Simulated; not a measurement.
# Co (P6_3/mmc): ballistic conductance

Wanted: the ballistic conductance of Co (P6_3/mmc) along low-index directions, as a figure of merit for narrow wires.

Main program and level: unnamed code; plane-wave DFT, PBE, PAW files, collinear spin; ballistic transport by layer matching (Landauer), zero bias.

### 1. Starting point

The structure is hexagonal, space group P6_3/mmc (No. 194). Conventional cell: a = 2.505 Å, b = 2.505 Å, c = 4.089 Å, α = 90.00°, β = 90.00°, γ = 120.00°. Nearest to Co lie 12 Co at 2.50 to 2.51 Å.

### 2. Ground state

A single point of the primitive cell comes first: the pressure, the moment and the density of states show where the cell and the Fermi level stand, and the states by energy give velocity sums over the whole Fermi surface.

Input file input.yaml:

```yaml
crystal:
  lattice:
    - [2.5054, 0.0, 0.0]
    - [-1.2527, 2.1697400466, 0.0]
    - [0.0, 0.0, 4.0893]
  atoms:
    - { symbol: Co, position: [0.3333333333, 0.6666666667, 0.25], spin: 2.0 }
    - { symbol: Co, position: [0.6666666667, 0.3333333333, 0.75], spin: 2.0 }
magnetization:
  spin_polarized: true
hamiltonian:
  xc: pbe
scf:
  occupations: { method: fermi_dirac, width: 0.1 }
kpoints:
  mp_grid: { grid: [19, 19, 10] }
output:
  states_by_energy: { minimum_broadening: 0.025 }
  dos: { projected: false, e_range: [-8, 6], de: 0.05 }
  forces: true
  stress: true
```

Run with:

```bash
> dft run input.yaml --threads 4 --pin off --max-ram 15360MiB --backend cpu --events-out ev --progress --plain --runs-dir out
```

Numbers of over 12 decimals in the logs are rounded to 6 here.

The program printed:

```text
Engine: dft, x86_64-unknown-linux-gnu
Pseudopotentials: kind: paw
Pseudopotential: Co, paw, valence charge 17, recommended cutoff 420 eV (normal), Co.paw
Functional definition: PBE
  parameter kappa = 0.804
  parameter beta = 0.066725
  exchange = pbe_x(kappa = kappa, mu = beta*pi^2/3)
  correlation = pbe_c(beta = beta)
Crystal: 2 atoms, lattice volume = 22.230 Å³
Basis set: ecut = 420 eV, 427 PW (Γ), exchange–correlation on 36×36×60 points (8 copies of the dense FFT grid, shifted against one another)
Bands: 23, of which v1, the nominal top of the filled ones, is band 17 counted from 1 (16 counted from 0)
Symmetry: 24 space group operations
Space group: P63/mmc (ITA 194), of the structure as read, at distance tolerance 2.8e-5 Å
Magnetic group: BNS 194.263 (UNI 1493), of the structure as read, at distance tolerance 2.8e-5 Å
k-points: 240 of 3610
Non-local potential: Co, projectors of the file, l = 0: 3, l = 1: 2, l = 2: 3, l = 3: 1
PAW form: soft (Blöchl's): semilocal exchange-correlation on the pseudo side does not see the compensation charge
PAW one-centre angular grid: Co, 590 points (default); XC on 64 Gauss nodes
Initial density: superposition of atomic densities (chi_scale 0.1, normalization cell)
Starting moments: Σ|m| = 4 μB on 2 of 2 sites
Initial wavefunctions: pseudopotential atomic-orbital guess
Functional: x = pbe(κ = 0.804, μ = 0.219515), c = pbe(β = 0.066725)
SCF iter   1: F=—  HF=-10251.715439 eV  |F-HF|=—  |Δ(HF+E_count)|=         —  Δρ=7.70e-2 (↑5.44e-2 ↓7.70e-2)  dr2=2.16e0  dr2_m=5.61e-2  M=3.481 μB ∫|m|=3.634 μB  β_m=0.30  ethr=3.10e-3  ⟨swp⟩=4.9  Hψ=40427  notcnv=0
Mixer restart at iter 1: flushing history
preconditioner: auto → none  [metal: Δε(μ)=0.003 eV  Ē_g=8.956 eV  σ=0.100 eV  W_gap=0.01  n_scr=8 (ndim 8)  ℏωp=33.4 eV  f_vac=0.000  D(μ)=1.84/eV (n_scr^D=22)  sad-step TF]
SCF iter   2: F=—  HF=-10251.060164 eV  |F-HF|=—  |Δ(HF+E_count)|=   6.55e-1  Δρ=2.87e-2 (↑1.12e-2 ↓2.87e-2)  dr2=1.43e-1  dr2_m=5.52e-2  M=3.493 μB ∫|m|=3.692 μB  β_m=0.35  ethr=3.10e-3  ⟨swp⟩=2.6  Hψ=20692  notcnv=0  defer=50
SCF iter   3: F=—  HF=-10251.573016 eV  |F-HF|=—  |Δ(HF+E_count)|=   5.13e-1  Δρ=1.59e-2 (↑1.59e-2 ↓7.34e-3)  dr2=1.87e-2  dr2_m=1.83e-2  M=3.429 μB ∫|m|=3.674 μB  β_m=0.52  ethr=4.19e-4  ⟨swp⟩=2.2  Hψ=14724  notcnv=0  defer=50
SCF iter   4: F=—  HF=-10252.097266 eV  |F-HF|=—  |Δ(HF+E_count)|=   5.24e-1  Δρ=1.46e-2 (↑1.46e-2 ↓1.08e-2)  dr2=7.24e-2  dr2_m=3.47e-3  M=3.357 μB ∫|m|=3.643 μB  β_m=0.76  ethr=5.50e-5  ⟨swp⟩=2.5  Hψ=20338  notcnv=0  defer=50
SCF iter   5: F=—  HF=-10252.314027 eV  |F-HF|=—  |Δ(HF+E_count)|=   2.17e-1  Δρ=2.22e-3 (↑2.22e-3 ↓2.13e-3)  dr2=2.18e-3  dr2_m=2.24e-4  M=3.290 μB ∫|m|=3.610 μB  β_m=0.88  ethr=5.50e-5  ⟨swp⟩=2.0  Hψ=22107  notcnv=0  defer=50
SCF iter   6: F=—  HF=-10252.325178 eV  |F-HF|=—  |Δ(HF+E_count)|=   1.12e-2  Δρ=5.26e-4 (↑5.26e-4 ↓2.86e-4)  dr2=4.13e-5  dr2_m=1.11e-5  M=3.271 μB ∫|m|=3.604 μB  β_m=0.94  ethr=6.40e-6  ⟨swp⟩=2.1  Hψ=23053  notcnv=0  defer=50
SCF iter   7: F=—  HF=-10252.325283 eV  |F-HF|=—  |Δ(HF+E_count)|=   1.05e-4  Δρ=1.09e-4 (↑1.09e-4 ↓5.41e-5)  dr2=5.06e-7  dr2_m=1.24e-6  M=3.268 μB ∫|m|=3.603 μB  β_m=0.97  ethr=1.21e-7  ⟨swp⟩=1.5  Hψ=12098  notcnv=0  defer=50
SCF iter   8: F=—  HF=-10252.325284 eV  |F-HF|=—  |Δ(HF+E_count)|=   1.41e-6  Δρ=1.23e-5 (↑1.23e-5 ↓7.19e-6)  dr2=5.73e-9  dr2_m=1.58e-8  M=3.268 μB ∫|m|=3.603 μB  β_m=0.99  ethr=1.49e-9  ⟨swp⟩=1.8  Hψ=13224  notcnv=0  defer=50
SCF iter   9: F=-10252.325284 eV  HF=-10252.325284 eV  |F-HF|=3.70e-9  |Δ(HF+E_count)|=   2.56e-8  Δρ=3.99e-6 (↑2.05e-6 ↓3.99e-6)  dr2=5.06e-9  dr2_m=2.01e-10  M=3.268 μB ∫|m|=3.603 μB  ethr=1.68e-11  ⟨swp⟩=1.8  Hψ=33473  notcnv=0
SCF 1 converged in 9 iterations: F = -10252.325284 eV  dr2 = 5.06e-9
  greatest PAW one-centre occupation: 1.001 electrons in one spin orbital (limit 2), on the Co atom at site 1 (counted from 0), in its partial waves of l = 1
the search or the solves at the SCF's close seem to have found levels that the self-consistency loop had missed (the run counts 1). By its estimate they hold under 1e-12 electrons; where the run keeps them, the occupations were computed again with them
NSCF: frozen V_eff on 8 k-points
SCF converged after 9 iterations
Magnetization: 3.2678 μB (18.6339 up, 15.3661 down)
Absolute magnetization: 3.6042 μB (∫|ρ↑−ρ↓|, with the PAW one-centre terms)
Spin contamination: 0.0590 ħ² per cell (⟨S²⟩ above its minimum at these occupations)
Per-site moments (μB) at R_I (Å): [(1.710673, 1.033141), (1.710673, 1.033141)]
Free energy (F): -10252.325284 eV
Harris-Foulkes:  -10252.325284 eV  (|F-HF|=3.70e-9)
Internal energy: -10252.261864 eV  (E = F + TS)
E sigma→0 (E₀):  -10252.293574 eV
Entropy (-TS):   -0.063420 eV (-31.710 meV/atom)
Fermi energy:    18.171341 eV
--- Per-component energies (eV) ---
  E_band       = -504.946236
  E_kinetic    = 905.768862
  E_local      = -5733.574065  (includes V_loc(G=0)·N_el)
  E_nonlocal   = 908.446201
  E_hartree    = 2400.407941
  E_xc         = -317.475163
  E_vxc        = -409.641901  (∫ρ·V_xc dr)
  E_paw        = -3030.195414  (= ΣΔE_a)
  E_vpaw       = -976.754487  (= ΣTr[D̂ρ^β])
  E_aug_tail   = 0.000155  (compensation charges beyond the density's cutoff)
  E_ewald      = -5385.640382
  E_smearing   = -0.063420  (= −TS)
  E_closure    = 0.000000  (closes the sum)
  Σ components = -10252.325284   (vs F -10252.325284, Δ=0.00e0)
--- Forces (eV/Å), atoms counted from 1 ---
  atom   1  Co    -0.00000000     0.00000000     0.00000000
  atom   2  Co     0.00000000    -0.00000000     0.00000000
  max |Σ_I F_I| component: 0.00e0 eV/Å
--- Stress (GPa, compression-positive) ---
       -3.674016      -0.000000       0.000000
       -0.000000      -3.674016       0.000000
        0.000000       0.000000      -5.862709
  P = ⅓ Tr σ = -4.4036 GPa (-44.036 kbar)
--- Band table (eV; the first three rows and the last of 480) ---
  k-point 0 ↑: bands = [... 13 lower, 15.8849, 15.8849, 16.2486, 16.2486, 17.2865, 17.2865, 17.8958, 24.1126, ... 2 higher]
  k-point 1 ↑: bands = [... 13 lower, 15.8594, 15.8594, 16.3076, 16.3076, 17.2809, 17.2809, 17.4965, 24.7095, ... 2 higher]
  k-point 2 ↑: bands = [... 13 lower, 15.7910, 15.7910, 16.4526, 16.4526, 16.6535, 17.2587, 17.2587, 26.1719, ... 2 higher]
  k-point 239 ↓: bands = [... 13 lower, 16.4549, 18.0055, 18.0055, 19.2543, 19.2543, 24.0467, 24.0467, 26.2546, ... 2 higher]
```

It took 4.8 min on 4 threads of Intel Xeon 6975P-C (Granite Rapids), shared host; peak memory 1.5 GiB.

This step gave:

```yaml
free_energy: -10252.3253 eV
energy_at_zero_smearing: -10252.2936 eV
fermi_energy: 18.17 eV
magnetization: 3.268 μB
absolute_magnetization: 3.604 μB
site_moments: 1.711, 1.711 μB
pressure: -4.404 GPa
```

The density of states has structure finer than the step of the table below, so its rows give means over 0.2 eV, whole bins alone (the curve runs from -8 to 1.05 eV). Peaks (eV: height): total -3.35: 3.64, -2.25: 5.89, -0.70: 7.73; up -4.25: 2.31, -3.80: 2.07, -3.35: 2.55, -2.80: 3.27, -2.25: 3.78, -0.70: 4.78; down -2.95: 1.61, -2.05: 2.37, -0.65: 2.99.

Cut short of the highest computed levels, where the bands run out. Density of states against energy, zero at the Fermi level; means over each step; values in states/eV a cell:

```
energy (eV)  total      up    down
       -7.8  0.151  0.0761  0.0748
       -7.6  0.168  0.0850  0.0828
       -7.4  0.185  0.0943  0.0910
       -7.2  0.204   0.104  0.0995
       -7.0  0.221   0.114   0.107
       -6.8  0.241   0.125   0.116
       -6.6  0.263   0.138   0.125
       -6.4  0.287   0.152   0.135
       -6.2  0.315   0.170   0.145
       -6.0  0.346   0.190   0.156
       -5.8  0.387   0.219   0.169
       -5.6  0.442   0.258   0.184
       -5.4  0.523   0.323   0.200
       -5.2  0.680   0.460   0.220
       -5.0   1.22   0.980   0.244
       -4.8   1.35    1.08   0.276
       -4.6   1.71    1.39   0.320
       -4.4   2.00    1.61   0.388
       -4.2   2.44    1.92   0.514
       -4.0   2.26    1.47   0.790
       -3.8   2.54    1.75   0.788
       -3.6   2.83    2.01   0.820
       -3.4   3.47    2.42    1.06
       -3.2   2.65    1.52    1.13
       -3.0   2.83    1.39    1.44
       -2.8   4.27    3.04    1.24
       -2.6   4.15    2.85    1.30
       -2.4   4.62    3.02    1.61
       -2.2   5.47    3.35    2.12
       -2.0   4.36    2.38    1.97
       -1.8   2.84    1.95   0.882
       -1.6   2.79    1.89   0.900
       -1.4   3.80    1.89    1.90
       -1.2   4.57    2.07    2.50
       -1.0   5.68    3.09    2.58
       -0.8   7.02    4.43    2.60
       -0.6   4.95    2.03    2.92
       -0.4   2.47   0.353    2.11
       -0.2   1.89   0.339    1.55
        0.0   1.81   0.309    1.50
        0.2   1.83   0.302    1.52
        0.4   1.80   0.303    1.49
        0.6   2.02   0.307    1.71
        0.8   2.54   0.316    2.22
```

The pressure of -4.4 GPa shows that this functional would shrink the cell, by an amount that the stiffness sets; the lattice is kept as given.

### 3. Current along the normal of (001)

The cell is set up so that its first two vectors span the (001) plane. A perfect crystal passes every channel, so the count of right-moving states at the Fermi level is the result. The mesh across the current, 38×38, is finer than the density's, because channels open and close sharply across the zone. Energies from -0.27 to 0.27 eV in steps of 0.036 eV cover the slope of the Fermi function at 300 K, so the program can form a conductance.

input.yaml, the sections that differ from step 2:

```yaml
crystal:
  lattice:
    - [2.5054, 0.0, 0.0]
    - [-1.2527, 2.1697400466, 0.0]
    - [0.0, 0.0, 4.0893]
  atoms:
    - { symbol: Co, position: [0.6666666667, 0.3333333333, 0.25], spin: 2.0 }
    - { symbol: Co, position: [0.3333333333, 0.6666666667, 0.75], spin: 2.0 }
kpoints:
  mp_grid: { grid: [18, 18, 10] }
output:
  transmission:
    leads: [[0, 0]]
    kmesh: [38, 38]
    e_range: [-0.27, 0.27]
    de: 0.036
# magnetization, hamiltonian, scf: as in step 2
```

The program printed:

```text
[...]
Crystal: 2 atoms, lattice volume = 22.230 Å³
Basis set: ecut = 420 eV, 427 PW (Γ)
Bands: 23, of which v1, the nominal top of the filled ones, is band 17 counted from 1 (16 counted from 0)
Symmetry: 24 space group operations
[...]
k-points: 222 of 3240
[...]
Starting moments: Σ|m| = 4 μB on 2 of 2 sites
[...]
SCF iter   1: F=—  HF=-10251.715054 eV  |F-HF|=—  |Δ(HF+E_count)|=         —  Δρ=7.70e-2 (↑5.45e-2 ↓7.70e-2)  dr2=2.16e0  dr2_m=5.60e-2  M=3.481 μB ∫|m|=3.634 μB  β_m=0.30  ethr=3.10e-3  ⟨swp⟩=4.9  Hψ=37384  notcnv=0
[...]
SCF iter  10: F=-10252.325353 eV  HF=-10252.325353 eV  |F-HF|=1.82e-12  |Δ(HF+E_count)|=   6.35e-9  Δρ=8.26e-7 (↑3.77e-7 ↓8.26e-7)  dr2=1.00e-10  dr2_m=5.06e-11  M=3.242 μB ∫|m|=3.583 μB  ethr=9.55e-11  ⟨swp⟩=1.5  Hψ=27482  notcnv=0
SCF 1 converged in 10 iterations: F = -10252.325353 eV  dr2 = 1.00e-10
[...]
transmission: 168 of 1680 steps passed
transmission: 336 of 1680 steps passed
[...]
transmission: 1680 of 1680 steps passed
SCF converged after 10 iterations
Magnetization: 3.2423 μB (18.6212 up, 15.3788 down)
Absolute magnetization: 3.5838 μB (∫|ρ↑−ρ↓|, with the PAW one-centre terms)
[...]
Per-site moments (μB) at R_I (Å): [(1.698988, 1.033141), (1.698988, 1.033141)]
Free energy (F): -10252.325353 eV
[...]
Internal energy: -10252.262804 eV  (E = F + TS)
E sigma→0 (E₀):  -10252.294079 eV
Entropy (-TS):   -0.062548 eV (-31.274 meV/atom)
Fermi energy:    18.174505 eV
[...]
--- Band table (eV; the first three rows and the last of 444) ---
  k-point 0 ↑: bands = [... 13 lower, 15.8918, 15.8918, 16.2550, 16.2550, 17.2931, 17.2931, 17.8982, 24.1179, ... 2 higher]
  k-point 1 ↑: bands = [... 13 lower, 15.8663, 15.8663, 16.3141, 16.3141, 17.2876, 17.2876, 17.4993, 24.7145, ... 2 higher]
  k-point 2 ↑: bands = [... 13 lower, 15.7979, 15.7979, 16.4591, 16.4591, 16.6572, 17.2654, 17.2654, 26.1765, ... 2 higher]
  k-point 221 ↓: bands = [... 13 lower, 16.4512, 17.9987, 17.9987, 19.2411, 19.2411, 24.3440, 24.3440, 25.9962, ... 2 higher]
--- Transmission ---
  basis      : 55 plane waves across, 6 finite elements along
  points     : 140, standing for a mesh of 38 x 38
  filling    : by the input's occupations and mesh, since the crystals that have channels conduct as metals do. If one of these is a semiconductor, that mesh has misplaced its level
  energies   : 16 from -0.270000 to 0.270000 eV about the Fermi level, 0.036000 eV apart; the leads are filled to 0.000000 eV, and channels, transmission and decay are at 0.018000 eV
  crystal 0  : Co2, at the sites [0, 0], period 4.0893 Å: whole cells are its period
    offset         : up to 0.0000 Å between an atom of the period and one for which it stands
    filled         : 9.4 meV over the level at which it is neutral
    channels       : 5.650970e-1 up, 1.308172e0 down
    conductance    : 1.3379e15 S/m² at 300 K; may be off by some 0.0 % by where its bands' edges are placed, 2.3 % from the k-mesh, 0.0 % from the distance to neutral
    slowest decay  : 0.0423 /Å at (0.4211, 0.0263)
```

Run time: 25 s. Hardware: 4 threads; peak memory 0.53 GiB; 84 s of CPU time.

This step gave:

| Property | Result |
| --- | --- |
| free energy | -10252.3254 eV |
| energy at zero smearing | -10252.2941 eV |
| magnetization | 3.242 μB |
| absolute magnetization | 3.584 μB |
| site moments | 1.699, 1.699 μB |
| cell area | 5.436 Å² |
| ballistic conductance of the lead | 1.34e15 S/m² |
| estimated errors of the lead's conductance | 0, 2.3, 0 % (band edges, k-mesh, distance from neutral) |
| lead conductance per cell | 0.9387 G₀ |

Per spin. Table of open channels, zone mean by energy, zero at the Fermi level:

```
energy (eV)  lead up  lead down
     -0.270    0.540       1.22
     -0.234    0.540       1.27
     -0.198    0.540       1.26
     -0.162    0.557       1.27
     -0.126    0.578       1.31
     -0.090    0.578       1.32
     -0.054    0.573       1.34
     -0.018    0.565       1.29
      0.018    0.565       1.31
      0.054    0.582       1.31
      0.090    0.598       1.30
      0.126    0.594       1.30
      0.162    0.619       1.29
      0.198    0.652       1.29
      0.234    0.648       1.24
      0.270    0.640       1.26
```

Open channels over k1 and k2. At -0.0180 eV from the Fermi level (the log's summary may quote the solved energy on the other side of it), spin up.

Ten even steps from '0' (0.00) to '9' (1.25), each cell a mean:
```
000000000000000000000000000000
007766666666666910000000000000
005888888888888862000000000000
005888888888888888400000000000
005888888888888888761000000000
005888888888888888887300000000
005888888888888888888840000000
005888888888888888888886100000
005888888888888888888888730000
005888888888887788888888885000
007888888888881058888888888830
000488888888888358888888888830
000026888888888888888888888830
000001578888888888888888888830
000000038888888888888888888830
000000001688888888888888888830
000000000057888888888888888830
000000000003788888888888888830
000000000000168888888888888830
000000000000004988888888888840
000000000000000322222222222210
000000000000000000000000000000
```
Columns: k1 (b1) from -0.5 to 0.474; rows upwards: k2 (b2) from -0.5 to 0.474.

Open channels over k1 and k2. At -0.0180 eV from the Fermi level (the log's summary may quote the solved energy on the other side of it), spin down.

Ten even steps from '0' (0.00) to '9' (3.00), each cell a mean:
```
795533333333346988433333333359
357833333333336754333333333334
345333333443333354333333333333
333333334666433333333333333333
333333335301144333333333333333
333334456323334644433333333333
333356323456655533265333333333
333346213566666654225533333333
333334304666666666630433333345
455333343566666666653443334649
988433345566666666666373333689
784833335346666666666435333466
474433334315666666666632433333
333333334513466666666631353333
333333333563024666666420364333
333333333335554534543355553333
333333333333333453120463333333
333333333333333334444533333333
333333333333333333355533333333
333333333333357543333333333684
563333333333567964333333334768
984333333333469973333333333349
```
Columns: k1 (b1) from -0.5 to 0.474; rows upwards: k2 (b2) from -0.5 to 0.474.

Spin up, k parallel (0, 0); listed up to 1.5 Å⁻¹. Table of Im kz of the slowest decaying states by energy, zero at the Fermi level:

```
energy (eV)  decay 1 (Å⁻¹)  decay 2 (Å⁻¹)  decay 3 (Å⁻¹)
     -0.270         0.0184          0.737           1.10
     -0.234         0.0472          0.750           1.11
     -0.198         0.0638          0.762           1.11
     -0.162         0.0767          0.773           1.12
     -0.126         0.0876          0.784           1.12
     -0.090         0.0970          0.795           1.13
     -0.054          0.105          0.805           1.13
     -0.018          0.113          0.815           1.14
      0.018          0.120          0.825           1.15
      0.054          0.127          0.835           1.15
      0.090          0.133          0.844           1.16
      0.126          0.139          0.853           1.16
      0.162          0.144          0.862           1.17
      0.198          0.149          0.870           1.17
      0.234          0.154          0.879           1.18
      0.270          0.158          0.887           1.18
```

Spin down, k parallel (0, 0); listed up to 1.5 Å⁻¹. Im kz of the slowest decaying states against energy, zero at the Fermi level:

```
energy (eV)  decay 1 (Å⁻¹)  decay 2 (Å⁻¹)  decay 3 (Å⁻¹)  decay 4 (Å⁻¹)
     -0.270         0.0844          0.220          0.430          0.657
     -0.234          0.100          0.197          0.448          0.670
     -0.198          0.113          0.170          0.465          0.683
     -0.162          0.125          0.133          0.480          0.695
     -0.126         0.0770          0.135          0.493          0.707
     -0.090          0.144          0.506          0.719              -
     -0.054          0.153          0.517          0.730              -
     -0.018          0.161          0.528          0.742              -
      0.018          0.168          0.537          0.752              -
      0.054          0.175          0.546          0.763              -
      0.090          0.181          0.554          0.773              -
      0.126          0.187          0.562          0.783              -
      0.162          0.193          0.568          0.793              -
      0.198          0.198          0.574          0.803              -
      0.234          0.203          0.579          0.812              -
      0.270          0.208          0.584          0.821              -
```

The program's largest error estimate for it is 2.3 %, from the k-mesh.

By hand: G/A = G0 N/A = 7.748×10⁻⁵ S × 0.9387 / 5.436×10⁻²⁰ m² = 1.34×10¹⁵ S/m², with N the thermal mean of the channels per spin.

(Part 1 of 4 ends here.)

[Logs are printed without paths, hosts, clocks, repeated set-up lines and the standing remarks that a program may print on its own settings, such as how far it seeks lower states.]

[Hosts, paths, dates, database ids (printed as entryN), source tags and the programs' standing remarks are cut or masked in the printed files.]
